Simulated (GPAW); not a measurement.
# RbMnF3: a ladder in the Hubbard U

One start of RbMnF3 is run at each rung of the Hubbard U.

Method: revPBE with several values of U; plane waves with GPAW's PAW setups, scalar-relativistic, in GPAW 26.7.0.

### Step 1. The starting structure

It takes space group Pm-3m (No. 221, cubic). Conventional cell: a = 4.232 Å, b = 4.232 Å, c = 4.232 Å, α = 90.00°, β = 90.00°, γ = 90.00°. Nearest to Rb lie 12 F at 2.99 Å. Nearest to Mn lie 6 F at 2.12 Å. F has 2 Mn at 2.12 Å and 4 Rb at 2.99 Å nearest. Farther neighbours and most contacts between anions are not listed.

The cell comes from a database of computed structures and need not be the stable phase.

### Step 2. Rung 1 (no U), start ferro +

Each rung takes a larger U, to see how far the results hang on a number that is chosen.

Input file order1.py:

```python
import json
import numpy as np
from ase import Atoms
from ase.parallel import paropen, parprint
from gpaw import GPAW

atoms = Atoms(['Rb', 'Mn', 'F', 'F', 'F'],
    cell=[[4.23247214, 0.0, 0.0],
         [0.0, 4.23247214, 0.0],
         [0.0, 0.0, 4.23247214]],
    scaled_positions=[[0.0, 0.0, 0.0],
         [0.5, 0.5, 0.5],
         [0.5, 0.0, 0.5],
         [0.5, 0.5, 0.0],
         [0.0, 0.5, 0.5]],
    pbc=True,
    magmoms=[0.0, 4.5, 0.0, 0.0, 0.0])
atoms.calc = GPAW(mode={'name': 'pw', 'ecut': 700},
    xc='revPBE',
    kpts={'size': (6, 6, 6), 'gamma': True},
    occupations={'name': 'fermi-dirac', 'width': 0.05},
    convergence={'density': 1e-05, 'energy': 1e-05},
    maxiter=200,
    symmetry={'tolerance': 1e-4},
    txt='order1.txt')
e = atoms.get_potential_energy(force_consistent=True)
res = {'free_energy': e, 'energy_sigma0': atoms.get_potential_energy(), 'fermi_energy': atoms.calc.get_fermi_level()}
res['moments'] = atoms.get_magnetic_moments().tolist()
res['total'] = atoms.get_magnetic_moment()
parprint('site moments (muB):', np.round(res['moments'], 3))
parprint(f"total moment: {res['total']:.3f} muB")
parprint(f'free energy: {e:.6f} eV')
atoms.calc.write('order1.gpw')
with paropen('results.json', 'w') as f:
    json.dump(res, f)
```

Command:

```sh
$ OMP_NUM_THREADS=1 mpirun -n 2 gpaw python order1.py > order1.log
```

Numbers of over 12 decimals in the logs are rounded to 6 here.

The program printed:

```text
site moments (muB): [1.000e-03 4.487e+00 6.000e-02 6.000e-02 6.000e-02]
total moment: 5.000 muB
free energy: -27.230673 eV

--- order1.txt ---
Input parameters:
  mode=PW(ecut=700),
  convergence={'density': 1e-05, 'energy': 1e-05},
  kpts=MonkhorstPack(size=(6, 6, 6), gamma=True),
  maxiter=200,
  occupations=Occupations(name='fermi-dirac', width=0.05),
  symmetry=Symmetry(tolerance=0.0001),
  xc=XC(name='revPBE')

Diagonalizing LCAO Hamiltonian
Converting LCAO to pw mode
    .---------.
   /|         |
  / |         |
 *  |         |
 |F |  Mn     |
 |  .---------.
 | /  F      /
 |/    F    /
 Rb--------*

Atoms  # Å, Bohr magnetons
|   | symbol |        x |        y |        z |    initial magnetic moments |
|---|--------|----------|----------|----------|-----------------------------|
| 0 |     Rb | 0.000000 | 0.000000 | 0.000000 | ( 0.0000,  0.0000,  0.0000) |
| 1 |     Mn | 2.116236 | 2.116236 | 2.116236 | ( 0.0000,  0.0000,  4.5000) |
| 2 |      F | 2.116236 | 0.000000 | 2.116236 | ( 0.0000,  0.0000,  0.0000) |
| 3 |      F | 2.116236 | 2.116236 | 0.000000 | ( 0.0000,  0.0000,  0.0000) |
| 4 |      F | 0.000000 | 2.116236 | 2.116236 | ( 0.0000,  0.0000,  0.0000) |

Unit cell  # Å
| periodic |        x |        y |        z |  lengths |    angles |
|----------|----------|----------|----------|----------|-----------|
|      yes | 4.232472 | 0.000000 | 0.000000 | 4.232472 | 90.000000 |
|      yes | 0.000000 | 4.232472 | 0.000000 | 4.232472 | 90.000000 |
|      yes | 0.000000 | 0.000000 | 4.232472 | 4.232472 | 90.000000 |

Number of symmetries: 48

BZ-sampling:
  Number of BZ points: 216
  Number of IBZ points: 20

  Monkhorst-Pack size: [6, 6, 6]
  Monkhorst-Pack shift: [0.083333, 0.083333, 0.083333]

Plane wave coefficients: 3218
Cutoff: 700.0 eV

Spin-components: 2 (collinear spins)
Bands:           30
Projectors:      26
Spin-degeneracy: 1
Datatype:        complex128

Parallelization:
  kpt:    2
  domain: 1
  band:   1

Density:
  Valence electrons: 45.0
  Components: 2
  Grid points: [27 27 27]
  Charge: 0.0  # |e|

Potential:
  Grid points: [27 27 27]

[... setups left out ...]
Reference energy: -120773.575901  # eV

eigensolver:
  PPCG
  Converge bands: occupied
  niter=2

density mixing:
  MSR1-Mixer
  Pratt-step length: 0.05
  Maximum mixing coefficient: 0.75
  Old densities: 10
  SVD Regularization: 0.005
  Good broyden scale: 1.0
  Trust region scale: 1.0
  Backstep threshold: 4.0
  History deletion threshold: 6.0
  Fourier metric: weight=20.0, sigma=0.015

occupation numbers:
  Fermi-Dirac:
    width: 0.0500  # eV

poisson solver:
  ecut: 5600.0  # eV

xc functional:
  name: revPBE with 2 nearest neighbor stencil

convergence criteria:
- Maximum integral of absolute [dens]ity change: 1e-05 electrons / valence electron
- Maximum [total energy] change in last 3 cyles: 1e-05 eV / valence electron
- Maximum integral of absolute [eigenst]ate change: 4e-08 eV^2 / valence electron
maximum number of iterations: 200

SCF iterations
|iter     |      energy | eigst |  dens |  magmom |
|---------|-------------|-------|-------|---------|
|iter:   1|       0s |  -28.317988 | -0.20 |       |  +4.5122|
|iter:   2|       3s |  -28.002269 | -1.88 | -1.09 |  +4.5366|
|iter:   3|       6s |  -27.161723 | -0.65 | -1.12 |  +4.8011|
|iter:   4|       9s |  -27.211838 | -2.78 | -1.62 |  +4.9109|
|iter:   5|      12s |  -27.229902 | -2.86 | -1.95 |  +4.9936|
|iter:   6|      15s |  -27.230555 | -4.47 | -2.69 |  +5.0009|
|iter:   7|      18s |  -27.230653 | -5.02 | -3.11 |  +5.0002|
|iter:   8|      22s |  -27.230673c| -5.95 | -3.56 |  +5.0003|
|iter:   9|      25s |  -27.230673c| -7.20 | -4.28 |  +5.0001|
|iter:  10|      28s |  -27.230673c| -7.91c| -4.69 |  +5.0000|
|iter:  11|      29s |  -27.230673c| -8.79c| -5.47c|  +5.0000|

Converged in 11 steps
Energy contributions relative to reference atoms: (reference = -120773.575901)

Energy contributions:
  Kinetic:          51.011527
  Coulomb:         -44.824933
  Zero:              0.500117
  External:          0.000000
  Xc:              -33.917385
  Entropy:          -0.000000
  Spinorbit:         0.000000
  ----------------------------
  Free energy:     -27.230673
  Extrapolated:    -27.230673

dipole moment: (-28.879101, -28.879101, -28.879101)  # |e|*Ang

Total magnetic moment: (0.000000, 0.000000, 4.999989)

Local magnetic moments
|        x |        y |        z |
|----------|----------|----------|
| 0.000000 | 0.000000 | 0.000936 |  # Rb   0
| 0.000000 | 0.000000 | 4.487383 |  # Mn   1
| 0.000000 | 0.000000 | 0.059678 |  # F    2
| 0.000000 | 0.000000 | 0.059678 |  # F    3
| 0.000000 | 0.000000 | 0.059678 |  # F    4

Fermi level: 6.083
Eigenvalues  # (at kpt = [0.000, 0.000, 0.000])
| band index |      eig [eV] | occ [0-1] |      eig [eV] | occ [0-1] |
|------------|---------------|-----------|---------------|-----------|
|          0 |       -76.297 |     1.000 |       -71.208 |     1.000 |
|        ... |               |           |               |           |
|         15 |        -0.028 |     1.000 |         0.082 |     1.000 |
|         16 |        -0.028 |     1.000 |         0.082 |     1.000 |
|         17 |         0.221 |     1.000 |         0.336 |     1.000 |
|         18 |         0.221 |     1.000 |         0.336 |     1.000 |
|         19 |         0.221 |     1.000 |         0.336 |     1.000 |
|         20 |         2.517 |     1.000 |         6.972 |     0.000 |
|         21 |         2.517 |     1.000 |         6.972 |     0.000 |
|         22 |         2.517 |     1.000 |         6.972 |     0.000 |
|         23 |         3.145 |     1.000 |         7.631 |     0.000 |
|         24 |         3.145 |     1.000 |         7.678 |     0.000 |
|         25 |         6.818 |     0.000 |         7.678 |     0.000 |
|         26 |        13.226 |     0.000 |        10.478 |     0.000 |
|         27 |        13.226 |     0.000 |        10.478 |     0.000 |
|         28 |        13.226 |     0.000 |        13.462 |     0.000 |
|         29 |        13.233 |     0.000 |        13.462 |     0.000 |

Gap: 1.587 eV
Transition (v -> c):
  (s=0, k=19, n=24, [0.50, 0.50, 0.50]) -> (s=0, k=0, n=25, [0.00, 0.00, 0.00])
Direct/indirect transitions are different
Direct gap: 2.226 eV
Transition at: (s=0->1, k=16, n=24, [0.50, 0.50, 0.00])
```

Run time: 35 s. Hardware: 2 MPI ranks of Arm Neoverse V2, shared host; peak memory 0.5 GiB.

Spin moment in the augmentation sphere by atom:

| atom | spin moment in the augmentation sphere (μB) |
| --- | --- |
| Rb1 | 0.00 |
| Mn2 | 4.49 |
| F3 | 0.06 |
| F4 | 0.06 |
| F5 | 0.06 |

This step gave:

```yaml
magnetization: 5.000 μB
final_state: ferromagnetic
```

After 11 cycles the largest moment stands at 4.49 μB.

### Step 3. Rung 2 (U = 1.5 eV on Mn d), start ferro +

order1.py is the script of step 2 with these lines changed:

```diff
@@ -23,2 +23,3 @@
     maxiter=200,
+    setups={'Mn': ':d,1.5'},
     symmetry={'tolerance': 1e-4},
```

The program printed:

```text
site moments (muB): [1.000e-03 4.533e+00 5.100e-02 5.100e-02 5.100e-02]
total moment: 5.000 muB
free energy: -27.215602 eV

--- order1.txt ---
Input parameters:
  mode=PW(ecut=700),
  convergence={'density': 1e-05, 'energy': 1e-05},
  kpts=MonkhorstPack(size=(6, 6, 6), gamma=True),
  maxiter=200,
  occupations=Occupations(name='fermi-dirac', width=0.05),
  setups={'Mn': ':d,1.5'},
  symmetry=Symmetry(tolerance=0.0001),
  xc=XC(name='revPBE')

Diagonalizing LCAO Hamiltonian
Converting LCAO to pw mode
    .---------.
   /|         |
  / |         |
 *  |         |
 |F |  Mn     |
 |  .---------.
 | /  F      /
 |/    F    /
 Rb--------*

Atoms  # Å, Bohr magnetons
|   | symbol |        x |        y |        z |    initial magnetic moments |
|---|--------|----------|----------|----------|-----------------------------|
| 0 |     Rb | 0.000000 | 0.000000 | 0.000000 | ( 0.0000,  0.0000,  0.0000) |
| 1 |     Mn | 2.116236 | 2.116236 | 2.116236 | ( 0.0000,  0.0000,  4.5000) |
| 2 |      F | 2.116236 | 0.000000 | 2.116236 | ( 0.0000,  0.0000,  0.0000) |
| 3 |      F | 2.116236 | 2.116236 | 0.000000 | ( 0.0000,  0.0000,  0.0000) |
| 4 |      F | 0.000000 | 2.116236 | 2.116236 | ( 0.0000,  0.0000,  0.0000) |

Number of symmetries: 48

BZ-sampling:
  Number of BZ points: 216
  Number of IBZ points: 20

  Monkhorst-Pack size: [6, 6, 6]
  Monkhorst-Pack shift: [0.083333, 0.083333, 0.083333]

Plane wave coefficients: 3218
Cutoff: 700.0 eV

Spin-components: 2 (collinear spins)
Bands:           30
Projectors:      26
Spin-degeneracy: 1
Datatype:        complex128

Parallelization:
  kpt:    2
  domain: 1
  band:   1

Density:
[...]
Energy contributions:
  Kinetic:          53.801348
  Coulomb:         -47.038333
  Zero:              0.484947
  External:          0.000000
  Xc:              -34.463563
  Entropy:          -0.000000
  Spinorbit:         0.000000
  ----------------------------
  Free energy:     -27.215602
  Extrapolated:    -27.215602

dipole moment: (-28.877647, -28.877647, -28.877647)  # |e|*Ang

Total magnetic moment: (0.000000, 0.000000, 4.999991)

Local magnetic moments
|        x |        y |        z |
|----------|----------|----------|
| 0.000000 | 0.000000 | 0.000730 |  # Rb   0
| 0.000000 | 0.000000 | 4.532506 |  # Mn   1
| 0.000000 | 0.000000 | 0.051276 |  # F    2
| 0.000000 | 0.000000 | 0.051276 |  # F    3
| 0.000000 | 0.000000 | 0.051276 |  # F    4

Fermi level: 5.704
Eigenvalues  # (at kpt = [0.000, 0.000, 0.000])
| band index |      eig [eV] | occ [0-1] |      eig [eV] | occ [0-1] |
|------------|---------------|-----------|---------------|-----------|
|          0 |       -76.199 |     1.000 |       -71.052 |     1.000 |
|        ... |               |           |               |           |
|         15 |         0.005 |     1.000 |         0.100 |     1.000 |
|         16 |         0.005 |     1.000 |         0.100 |     1.000 |
|         17 |         0.256 |     1.000 |         0.353 |     1.000 |
|         18 |         0.256 |     1.000 |         0.353 |     1.000 |
[...]
|         26 |        10.445 |     0.000 |        10.507 |     0.000 |
|         27 |        10.445 |     0.000 |        10.507 |     0.000 |
|         28 |        13.207 |     0.000 |        13.526 |     0.000 |
|         29 |        13.207 |     0.000 |        14.770 |     0.000 |

Gap: 2.187 eV
Transition (v -> c):
  (s=0, k=19, n=24, [0.50, 0.50, 0.50]) -> (s=0, k=0, n=25, [0.00, 0.00, 0.00])
Direct/indirect transitions are different
Direct gap: 3.570 eV
Transition at: (s=0->1, k=16, n=24, [0.50, 0.50, 0.00])

[key lines of the parts left out:]
Converged in 11 steps
```

Elapsed: 36 s, on 2 MPI ranks; peak memory 0.49 GiB; 71 s of CPU time.

Spin moment in the augmentation sphere by atom:

| atom | spin moment in the augmentation sphere (μB) |
| --- | --- |
| Rb1 | 0.00 |
| Mn2 | 4.53 |
| F3 | 0.05 |
| F4 | 0.05 |
| F5 | 0.05 |

Numbers from this step:

```
magnetization : 5.000 μB
final state   : ferromagnetic
```

The largest moment moves by +0.05 μB from rung 1, at 1.0 times its CPU time.

### Step 4. Rung 3 (U = 3 eV on Mn d), start ferro +

order1.py is the script of step 3 with these lines changed:

```diff
@@ -23,3 +23,3 @@
     maxiter=200,
-    setups={'Mn': ':d,1.5'},
+    setups={'Mn': ':d,3.0'},
     symmetry={'tolerance': 1e-4},
```

The program printed:

```text
site moments (muB): [1.000e-03 4.571e+00 4.400e-02 4.400e-02 4.400e-02]
total moment: 5.000 muB
free energy: -27.236441 eV

--- order1.txt ---
Input parameters:
  mode=PW(ecut=700),
  convergence={'density': 1e-05, 'energy': 1e-05},
  kpts=MonkhorstPack(size=(6, 6, 6), gamma=True),
  maxiter=200,
  occupations=Occupations(name='fermi-dirac', width=0.05),
  setups={'Mn': ':d,3.0'},
  symmetry=Symmetry(tolerance=0.0001),
[...]
|         27 |        10.441 |     0.000 |        10.571 |     0.000 |
|         28 |        13.187 |     0.000 |        13.605 |     0.000 |
|         29 |        13.187 |     0.000 |        14.793 |     0.000 |

Gap: 2.750 eV
Transition (v -> c):
  (s=0, k=19, n=24, [0.50, 0.50, 0.50]) -> (s=0, k=0, n=25, [0.00, 0.00, 0.00])
Direct/indirect transitions are different
Direct gap: 4.863 eV
Transition at: (s=0->1, k=16, n=24, [0.50, 0.50, 0.00])

[key lines of the parts left out:]
Free energy:     -27.236441
Converged in 11 steps
dipole moment: (-28.876420, -28.876420, -28.876420)  # |e|*Ang
Fermi level: 5.354
```

It took 35 s on 2 MPI ranks; peak memory 0.5 GiB.

Read from the output:

| Quantity | Value |
| --- | --- |
| magnetization | 5.000 μB |
| final state | ferromagnetic |
| largest moment | 4.571 μB |

The largest moment moves by +0.04 μB from rung 2, at 0.99 times its CPU time.

### Step 5. Rung 4 (U = 4.5 eV on Mn d), start ferro +

order1.py is the script of step 4 with these lines changed:

```diff
@@ -23,3 +23,3 @@
     maxiter=200,
-    setups={'Mn': ':d,3.0'},
+    setups={'Mn': ':d,4.5'},
     symmetry={'tolerance': 1e-4},
```

The program printed:

```text
site moments (muB): [1.000e-03 4.605e+00 3.800e-02 3.800e-02 3.800e-02]
total moment: 5.000 muB
free energy: -27.288677 eV

--- order1.txt ---
Input parameters:
  mode=PW(ecut=700),
  convergence={'density': 1e-05, 'energy': 1e-05},
  kpts=MonkhorstPack(size=(6, 6, 6), gamma=True),
  maxiter=200,
  occupations=Occupations(name='fermi-dirac', width=0.05),
  setups={'Mn': ':d,4.5'},
  symmetry=Symmetry(tolerance=0.0001),
[...]
|         26 |        13.168 |     0.000 |        10.753 |     0.000 |
|         27 |        13.168 |     0.000 |        10.753 |     0.000 |
|         28 |        13.168 |     0.000 |        13.705 |     0.000 |
|         29 |        13.272 |     0.000 |        14.816 |     0.000 |

Gap: 3.268 eV
Transition (v -> c):
  (s=0, k=19, n=24, [0.50, 0.50, 0.50]) -> (s=0, k=0, n=25, [0.00, 0.00, 0.00])
Direct/indirect transitions are different
Direct gap: 5.937 eV
Transition at: (s=0, k=1, n=24, [0.17, 0.00, 0.00])

[key lines of the parts left out:]
Free energy:     -27.288677
Converged in 11 steps
dipole moment: (-28.875374, -28.875374, -28.875374)  # |e|*Ang
Fermi level: 4.685
```

It took 36 s on 2 MPI ranks; peak memory 0.5 GiB; 71 s of CPU time.

Read from the output:

- magnetization: 5.000 μB
- final state: ferromagnetic
- largest moment: 4.605 μB

The largest moment moves by +0.03 μB from rung 3, at 1.0 times its CPU time.

### Step 6. Rung 5 (U = 6 eV on Mn d), start ferro +

order1.py is the script of step 5 with these lines changed:

```diff
@@ -23,3 +23,3 @@
     maxiter=200,
-    setups={'Mn': ':d,4.5'},
+    setups={'Mn': ':d,6.0'},
     symmetry={'tolerance': 1e-4},
```

The program printed:

```text
site moments (muB): [0.    4.635 0.032 0.032 0.032]
total moment: 5.000 muB
free energy: -27.368651 eV

--- order1.txt ---
Input parameters:
  mode=PW(ecut=700),
  convergence={'density': 1e-05, 'energy': 1e-05},
  kpts=MonkhorstPack(size=(6, 6, 6), gamma=True),
  maxiter=200,
  occupations=Occupations(name='fermi-dirac', width=0.05),
  setups={'Mn': ':d,6.0'},
  symmetry=Symmetry(tolerance=0.0001),
[...]
|         26 |        13.148 |     0.000 |        11.233 |     0.000 |
|         27 |        13.148 |     0.000 |        11.233 |     0.000 |
|         28 |        13.148 |     0.000 |        14.838 |     0.000 |
|         29 |        13.288 |     0.000 |        16.775 |     0.000 |

Gap: 3.738 eV
Transition (v -> c):
  (s=0, k=19, n=24, [0.50, 0.50, 0.50]) -> (s=0, k=0, n=25, [0.00, 0.00, 0.00])
Direct/indirect transitions are different
Direct gap: 6.485 eV
Transition at: (s=0, k=1, n=24, [0.17, 0.00, 0.00])

[key lines of the parts left out:]
Free energy:     -27.368651
Converged in 11 steps
dipole moment: (-28.874478, -28.874478, -28.874478)  # |e|*Ang
Fermi level: 4.246
```

It took 36 s on 2 MPI ranks; peak memory 0.5 GiB; 71 s of CPU time.

This step gave:

```yaml
magnetization: 5.000 μB
final_state: ferromagnetic
largest_moment: 4.635 μB
```

The largest moment moves by +0.03 μB from rung 4, at 1.0 times its CPU time.

### Step 7. Rung 6 (U = 7.5 eV on Mn d), start ferro +

order1.py is the script of step 6 with these lines changed:

```diff
@@ -23,3 +23,3 @@
     maxiter=200,
-    setups={'Mn': ':d,6.0'},
+    setups={'Mn': ':d,7.5'},
     symmetry={'tolerance': 1e-4},
```

The program printed:

```text
site moments (muB): [0.    4.661 0.027 0.027 0.027]
total moment: 5.000 muB
free energy: -27.473366 eV

--- order1.txt ---
Input parameters:
  mode=PW(ecut=700),
  convergence={'density': 1e-05, 'energy': 1e-05},
  kpts=MonkhorstPack(size=(6, 6, 6), gamma=True),
  maxiter=200,
  occupations=Occupations(name='fermi-dirac', width=0.05),
  setups={'Mn': ':d,7.5'},
  symmetry=Symmetry(tolerance=0.0001),
[...]
|         27 |        14.895 |     0.000 |        11.941 |     0.000 |
|         28 |        16.096 |     0.000 |        14.861 |     0.000 |
|         29 |        16.096 |     0.000 |        16.783 |     0.000 |

Gap: 4.157 eV
Transition (v -> c):
  (s=0, k=19, n=24, [0.50, 0.50, 0.50]) -> (s=0, k=0, n=25, [0.00, 0.00, 0.00])
Direct/indirect transitions are different
Direct gap: 6.536 eV
Transition at: (s=1->0, k=0, n=19, [0.00, 0.00, 0.00])

[key lines of the parts left out:]
Free energy:     -27.473366
Converged in 11 steps
dipole moment: (-28.873703, -28.873703, -28.873703)  # |e|*Ang
Fermi level: 3.876
```

Elapsed: 35 s, on 2 MPI ranks; peak memory 0.5 GiB; 70 s of CPU time.

Read from the output:

* magnetization: 5.000 μB
* final state: ferromagnetic
* largest moment: 4.661 μB

The largest moment moves by +0.03 μB from rung 5, at 0.99 times its CPU time.

### Step 8. Another try

An input with a fault is tried, to see how the program answers.

run.py, as its differences from order1.py of step 7:

```diff
@@ -20,8 +20,7 @@
     kpts={'size': (6, 6, 6), 'gamma': True},
-    occupations={'name': 'fermi-dirac', 'width': 0.05},
+    occupation={'name': 'fermi-dirac', 'width': 0.05},
     convergence={'density': 1e-05, 'energy': 1e-05},
-    maxiter=200,
-    setups={'Mn': ':d,7.5'},
+    maxiter=75,
     symmetry={'tolerance': 1e-4},
-    txt='order1.txt')
+    txt='run.txt')
 e = atoms.get_potential_energy(force_consistent=True)
@@ -33,3 +32,3 @@
 parprint(f'free energy: {e:.6f} eV')
-atoms.calc.write('order1.gpw')
+atoms.calc.write('run.gpw')
 with paropen('results.json', 'w') as f:
```

Command:

```sh
$ OMP_NUM_THREADS=1 mpirun -n 2 gpaw python run.py > run.log
```

The program printed:

```text
TypeError: GPAW() got an unexpected keyword argument 'occupation'
```

Run time: 12 s. Hardware: 2 MPI ranks; peak memory 0.26 GiB.

The program refused the input before any cycle.

The program's message: “TypeError: GPAW() got an unexpected keyword argument 'occupation'”

A key was misspelt on purpose.

The name must match the manual letter for letter.

### Step 9. The rungs together

Ladder, by row:

| rung | U | state from the first start | moment, first (μB) | CPU time (s) |
| --- | --- | --- | --- | --- |
| 1 | none | ferromagnetic | 4.487 | 70.7 |
| 2 | Mn: d, 1.5 | ferromagnetic | 4.533 | 70.89 |
| 3 | Mn: d, 3.0 | ferromagnetic | 4.571 | 69.93 |
| 4 | Mn: d, 4.5 | ferromagnetic | 4.605 | 71.25 |
| 5 | Mn: d, 6.0 | ferromagnetic | 4.635 | 71.41 |
| 6 | Mn: d, 7.5 | ferromagnetic | 4.661 | 70.38 |

### Step 10. What came out

| Quantity | Value |
| --- | --- |
| range of the moment in the table, first start | 4.49 to 4.66 μB |
| range of CPU time | 70 s to 71 s |

In words: From the smallest U to the largest the moment goes from 4.49 to 4.66 μB. Only the parallel start was run, so no other order was compared.

[Logs and program files are shortened in this print: banners, set-up blocks, solver, clock and traceback lines can be left out without a mark of their own.]

[Logs are printed without paths, hosts, clocks, repeated set-up lines and the standing remarks that a program may print on its own settings, such as how far it seeks lower states.]

[Hosts, paths, dates, database ids (printed as entryN), source tags and the programs' standing remarks are cut or masked in the printed files.]

[Where a cell is said to come from a database of computed structures, the database is the Materials Project.]
